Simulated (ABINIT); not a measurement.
# A GW chain in ABINIT: Selenium (P3_121, 3 atoms a cell), part 3 of 3

How does a plane-wave GW calculation on Selenium (P3_121, 3 atoms a cell) run from the first input to the gap?

ABINIT 10.8.3; PBE and many-body steps on it, plane waves. Known limits of the many-body steps: not at the basis limit; no spin-orbit coupling; coarse k mesh.

So far. Step 3 (Bands along the symmetry lines): The gap is 1.036 eV, as in the run before at this level. Step 4 (Empty states on the mesh, 3×3×2 mesh, 105 bands): On this mesh the gap is 1.265 eV. The earlier step found 1.036 eV, so this mesh misses an edge.

**5. Screening, 3×3×2 mesh, 97 bands, screening to 108.8 eV**

The RPA dielectric matrix is built and inverted for each q.

This step: RPA screening on PBE, plane waves, norm-conserving pseudopotentials.

File run.abi:

```
acell 3*1.0 Angstrom
rprim 
  4.366199999998 0.000000000000 0.000000000000
  -2.183099999999 3.781240118002 0.000000000000
  0.000000000000 0.000000000000 4.953600000000
ntypat 1
znucl 34
natom 3
typat 1 1 1
xred 
  0.225400000000 -0.000000000000 0.333333333333
  -0.000000000000 0.225400000000 0.666666666667
  0.774600000000 0.774600000000 0.000000000000
pp_dirpath "pseudos"
pseudos "Se.upf"
ecut 48
ngkpt 3 3 2
nshiftk 1
shiftk 0 0 0
kptopt 1
chksymbreak 0
istwfk *1
occopt 1
irdwfk 1
optdriver 3
nband 97
ecuteps 4
inclvkb 2
awtr 1
symchi 1
indata_prefix "in"
outdata_prefix "out"
tmpdata_prefix "tmp"
```

Run with:

```console
$ OMP_NUM_THREADS=1 mpirun -n 4 abinit run.abi > log
```

Numbers of over 12 decimals in the logs are rounded to 6 here.

Log:

```text
.Version 10.8.3 of ABINIT. v10.8.2 released Aug 2026.

 Symmetries : space group P3_1 2 1 (#152); Bravais hP (primitive hexag.)
[... echo of the input left out ...]
== DATASET  1 ==================================================================
-   mpi_nproc: 4, omp_nthreads: 1 (-1 if OMP is not activated)

--- !DatasetInfo
iteration_state: {dtset: 1, }
dimensions: {natom: 3, nkpt: 6, mband: 97, nsppol: 1, nspinor: 1, nspden: 1, mpw: 8799, }
cutoff_energies: {ecut:  48.0, pawecutdg:  -1.0, }
electrons: {nelect:   7.20000000E+01, charge:   0.00000000E+00, occopt:   1.00000000E+00, tsmear:   1.00000000E-02, }

 SCREENING: Calculation of the susceptibility and dielectric matrices

 Based on a program developped by R.W. Godby, V. Olevano, G. Onida, and L. Reining.
 Incorporated in ABINIT by V. Olevano, G.-M. Rignanese, and M. Torrent.
.Using double precision arithmetic ; gwpc =  8

[... cell and pseudopotentials left out ...]
--------------------------------------------------------------------------------

 ==== K-mesh for the wavefunctions ====
 Number of points in the irreducible wedge :     6
[... list of points left out ...]
 Together with  6 symmetry operations and time-reversal symmetry
 yields    18 points in the full Brillouin Zone.

 ==== Q-mesh for the screening function ====
 Number of points in the irreducible wedge :     6
[... list of points left out ...]
 Together with  6 symmetry operations and time-reversal symmetry
 yields    18 points in the full Brillouin Zone.

 setmesh: FFT mesh size selected  =    36x   36x   45
          total number of points  =        58320

 vcoul_init : cutoff-mode = AUXILIARY_FUNCTION
 q-points for optical limit:   1
     1)      0.000010    0.000020    0.000030

- screening: taking advantage of time-reversal symmetry
- Maximum band index for partially occupied states nbvw = 36
- Remaining bands to be divided among processors   nbcw = 61
- Number of bands treated by each node ~15

 Number of electrons calculated from density =   72.0000; Expected =   72.0000
 average of density, n =  0.130460
 r_s =    1.2231
 omega_plasma =   34.8413 [eV]

 calculating chi0 at frequencies [eV] :
  1    0.000000E+00    0.000000E+00
  2    0.000000E+00    3.484128E+01

--------------------------------------------------------------------------------
  q-point number  1        q = ( 0.000000, 0.000000, 0.000000) [r.l.u.]
--------------------------------------------------------------------------------
[... chi0 elements left out ...]
 For q-point:  0.000010 0.000020 0.000030
  dielectric constant =  15.6502
  dielectric constant without local fields =  17.8146

  Average fulfillment of the sum rule on Im[epsilon] for q-point    1 :     24.03  [%]
[... wings left out ...]
  q-point number  2        q = ( 0.333333, 0.000000, 0.000000) [r.l.u.]
--------------------------------------------------------------------------------
[... chi0 elements left out ...]
  Average fulfillment of the sum rule on Im[epsilon] for q-point    2 :     26.91  [%]

 [... 4 further q-points ...]
```

Wall time 49 s (4 MPI ranks of Intel Xeon 6975P-C (Granite Rapids), shared host); peak memory 1.7 GiB; 3.3 min of CPU time.

Numbers from this step:

```
ε∞ with local fields, on this mesh, along the program's q direction : 15.65
the same without local fields                                       : 17.81
plasma frequency                                                    : 34.84 eV
plane waves in the screening matrix                                 : 225
```

Local fields lower ε∞ by 12 %. On a Γ-centred mesh this coarse the value itself is usually too large, while a short band sum pulls it down.

**6. Self-energy, 3×3×2 mesh, 97 bands, screening to 108.8 eV**

The self-energy is evaluated for the states that the input lists, and the levels follow from it, in one-shot runs by the linearised quasiparticle equation.

This step: G0W0 on PBE, plane waves, norm-conserving pseudopotentials.

run.abi: that of step 5 with these lines changed.

```diff
@@ -24,8 +24,17 @@
 irdwfk 1
-optdriver 3
+optdriver 4
 nband 97
+gwcalctyp 0
+ecutsigx 48
+symsigma 1
+nkptgw 2
+kptgw 
+  0.3333333333 0.3333333333 0.5000000000
+  0.0000000000 0.0000000000 0.0000000000
+bdgw 
+  35 39
+  34 38
 ecuteps 4
-inclvkb 2
-awtr 1
-symchi 1
+irdscr 1
+ppmodel 1
 indata_prefix "in"
```

Log:

```text
.Version 10.8.3 of ABINIT. v10.8.2 released Aug 2026.

 Symmetries : space group P3_1 2 1 (#152); Bravais hP (primitive hexag.)
[... echo of the input left out ...]
== DATASET  1 ==================================================================
-   mpi_nproc: 4, omp_nthreads: 1 (-1 if OMP is not activated)

--- !DatasetInfo
iteration_state: {dtset: 1, }
dimensions: {natom: 3, nkpt: 6, mband: 97, nsppol: 1, nspinor: 1, nspden: 1, mpw: 8799, }
cutoff_energies: {ecut:  48.0, pawecutdg:  -1.0, }
electrons: {nelect:   7.20000000E+01, charge:   0.00000000E+00, occopt:   1.00000000E+00, tsmear:   1.00000000E-02, }

 SIGMA: Calculation of the GW corrections

 Based on a program developped by R.W. Godby, V. Olevano, G. Onida, and L. Reining.
 Incorporated in ABINIT by V. Olevano, G.-M. Rignanese, and M. Torrent.
.Using double precision arithmetic ; gwpc =  8

[... cell and pseudopotentials left out ...]
--------------------------------------------------------------------------------

 ==== K-mesh for the wavefunctions ====
 Number of points in the irreducible wedge :     6
[... list of points left out ...]
 Together with  6 symmetry operations and time-reversal symmetry
 yields    18 points in the full Brillouin Zone.

 ==== Q-mesh for screening function ====
 Number of points in the irreducible wedge :     6
[... list of points left out ...]
 Together with  6 symmetry operations and time-reversal symmetry
 yields    18 points in the full Brillouin Zone.

 vcoul_init : cutoff-mode = AUXILIARY_FUNCTION
 q-points for optical limit:   1
     1)      0.000010    0.000020    0.000030
 setmesh: FFT mesh size selected  =    45x   45x   60
          total number of points  =       121500

 Number of electrons calculated from density =   72.0000; Expected =   72.0000
 average of density, n =  0.130460
 r_s =    1.2231
 omega_plasma =   34.8413 [eV]

 === KS Band Gaps ===
  >>>> For spin  1
   Minimum direct gap =   1.2655 [eV], located at k-point      :   0.3333  0.3333  0.5000
   Fundamental gap    =   1.2655 [eV], Top of valence bands at :   0.3333  0.3333  0.5000
                                       Bottom of conduction at :   0.3333  0.3333  0.5000
 SIGMA fundamental parameters:
 PLASMON POLE MODEL  1
 number of plane-waves for SigmaX                 8795
 number of plane-waves for SigmaC and W            225
 number of plane-waves for wavefunctions          8795
 number of bands                                    97
 number of independent spin polarizations            1
 number of spinorial components                      1
 number of k-points in IBZ                           6
 number of q-points in IBZ                           6
 number of symmetry operations                       6
 number of k-points in BZ                           18
 number of q-points in BZ                           18
 number of frequencies for dSigma/dE                 9
 frequency step for dSigma/dE [eV]                0.25
 number of omega for Sigma on real axis              0
 max omega for Sigma on real axis  [eV]           0.00
 zcut for avoiding poles [eV]                     0.10

 EPSILON^-1 parameters (SCR file):
 dimension of the eps^-1 matrix on file            225
 dimension of the eps^-1 matrix used               225
 number of plane-waves for wavefunctions          8795
 number of bands                                    97
 number of q-points in IBZ                           6
 number of frequencies                               2
 number of real frequencies                          1
 number of imag frequencies                          1

 matrix elements of self-energy operator (all in [eV])

 Perturbative Calculation

--- !SelfEnergy_ee
iteration_state: {dtset: 1, }
kpoint     : [   0.333,    0.333,    0.500, ]
spin       : 1
KS_gap     :    1.265
QP_gap     :    1.916
Delta_QP_KS:    0.650
data: !SigmaeeData |
     Band     E0 <VxcDFT>   SigX SigC(E0)      Z dSigC/dE  Sig(E)    E-E0       E
       35   4.063 -14.649 -16.594   2.025   0.783  -0.278 -14.587   0.063   4.125
       36   4.063 -14.649 -16.594   2.025   0.783  -0.278 -14.587   0.063   4.125
       37   5.328 -14.104  -9.979  -3.220   0.787  -0.270 -13.391   0.713   6.041
       38   7.001 -14.217  -9.622  -3.521   0.784  -0.276 -13.375   0.842   7.843
       39   7.001 -14.217  -9.622  -3.521   0.784  -0.276 -13.375   0.842   7.843

--- !SelfEnergy_ee
iteration_state: {dtset: 1, }
kpoint     : [   0.000,    0.000,    0.000, ]
spin       : 1
KS_gap     :    2.307
QP_gap     :    3.125
Delta_QP_KS:    0.819
data: !SigmaeeData |
     Band     E0 <VxcDFT>   SigX SigC(E0)      Z dSigC/dE  Sig(E)    E-E0       E
       34   2.238 -13.221 -16.292   2.852   0.770  -0.299 -13.389  -0.169   2.069
       35   2.238 -13.221 -16.292   2.852   0.770  -0.299 -13.389  -0.169   2.069
       36   3.870 -14.182 -16.767   2.533   0.777  -0.286 -14.223  -0.041   3.829
       37   6.177 -14.122  -9.738  -3.393   0.785  -0.274 -13.344   0.778   6.955
       38   6.177 -14.122  -9.738  -3.393   0.785  -0.274 -13.344   0.778   6.955

== END DATASET(S) ==============================================================
================================================================================

 -outvars: echo values of variables after computation  --------
           etotal      0.0000000000E+00
            nband          97
             nkpt           6
          spgroup         152
 [... the other variables as echoed above ...]

 Calculation completed.
```

Elapsed: 7.3 s, on 4 MPI ranks; peak memory 1.1 GiB; 29 s of CPU time.

This step gave:

| Item | Value |
| --- | --- |
| G0W0 gap on the points computed | 1.916 eV |
| starting gap on the mesh | 1.265 eV |
| k of the valence top | 0.3333, 0.3333, 0.5 |
| k of the conduction bottom | 0.3333, 0.3333, 0.5 |
| Z at the valence top | 0.783 |
| Z at the conduction bottom | 0.787 |
| least direct G0W0 gap on the computed points | 1.916 eV |

The gap on the mesh goes from 1.27 eV to 1.92 eV, a correction of +0.65 eV. The start differs from the 1.04 eV found before because the two sample other k points.

Limits: finite bands, cutoff and mesh; no spin-orbit coupling; coarse k mesh. v1 is the top filled band, c1 the lowest empty one. Levels before and after the correction, in eV, zero at the valence-band top of each column:

```csv
,conduction bottom,valence top
Kohn-Sham,1.27,0.00
G0W0,1.92,0.00
```

```csv
,level,energy (eV)
Kohn-Sham,(0.333 0.333 0.5) v2-v1,0.000
Kohn-Sham,(0.333 0.333 0.5) c1,1.265
Kohn-Sham,(0.333 0.333 0.5) c2-c3,2.938
G0W0,(0.333 0.333 0.5) v2-v1,0.000
G0W0,(0.333 0.333 0.5) c1,1.916
G0W0,(0.333 0.333 0.5) c2-c3,3.718
```

**7. Where the time went**

Times are wall times on 4 MPI ranks of Intel Xeon 6975P-C (Granite Rapids), shared host, good to a factor of about two.

```csv
step,time,share,memory (GiB)
ground state,74 s,27 %,0.56
bands along the symmetry lines,1.7 min,38 %,0.77
empty states on the mesh,43 s,15 %,0.44
screening,49 s,18 %,1.7
self-energy,7.3 s,3 %,1.1
```

**8. What came out**

* PBE gap: 1.04 eV, indirect
* G0W0 gap on the mesh: 1.92 eV
* G0W0 gap over the zone (rigid shift): 1.69 eV
* GW settings: 3×3×2 mesh, 97 bands, screening to 108.8 eV, Godby-Needs plasmon pole
* known limits: not at the basis limit; no spin-orbit coupling; coarse k mesh

G0W0 moves the gap on the mesh from 1.27 eV to 1.92 eV (+0.65 eV), with Z of 0.78 and 0.79 at the edges. The mesh misses the band edges by 0.23 eV in all; a rigid shift gives 1.69 eV for the zone. Local fields lower the RPA ε∞ on this mesh from 17.81 to 15.65; a Γ-centred mesh this coarse tends to raise both, most where the direct gap is narrow, while a short band sum lowers them. Only 2 of the mesh's irreducible points were corrected, so a valley elsewhere could overtake. Against experiment, by G0W0@PBE: the gap of 1.69 eV lies +0.01 eV from the measured 1.68 eV (electronic, 78 K, 2023); the gap of 1.69 eV lies −0.26 eV from the measured 1.95 ± 0.04 eV (optical, 2017). An exciton line or allowed optical edge lies below the quasiparticle gap by the binding energy; a forbidden edge can push the onset above it. The calculation has static nuclei and no excitons; a measured gap holds zero-point and thermal motion, which mostly lowers it. Bands and cutoff are finite, so the gap is not at the basis limit. The miss can reach some tenths of an eV and take either sign; the mesh is an error of its own. In the G0W0 run levels were corrected at 2 k points alone, so a gap called «on the mesh» is the least over those, and an edge elsewhere would be missed. A denser mesh or path gives a starting gap of 1.04 eV: the GW mesh misses a band edge, so its gaps are not the fundamental one. The 3×3×2 mesh is coarse for this cell, which bears on the long-range parts of exchange and screening. The many-body steps are scalar-relativistic: spin-orbit coupling is not in them.

[Paths, hosts, dates, memory and timing lines, banners, echoed tables and standing remarks are left out of the program output.]

[Logs are printed without paths, hosts, clocks, repeated set-up lines and the standing remarks that a program may print on its own settings, such as how far it seeks lower states.]

[Runs of the session that timed out or met a known fault of the program may be left out.]

[Hosts, paths, dates, database ids (printed as entryN), source tags and the programs' standing remarks are cut or masked in the printed files.]

[G0W0 gaps are taken among the corrected bands and points alone; a level outside them can change the order at an edge.]

[Where the unnamed code stands beside ABINIT at settings called matched, ABINIT's density can come from a denser mesh and the files from another edition; pairs whose starting gaps differed by over 0.03 eV were left out, so agreement reads better than it is.]
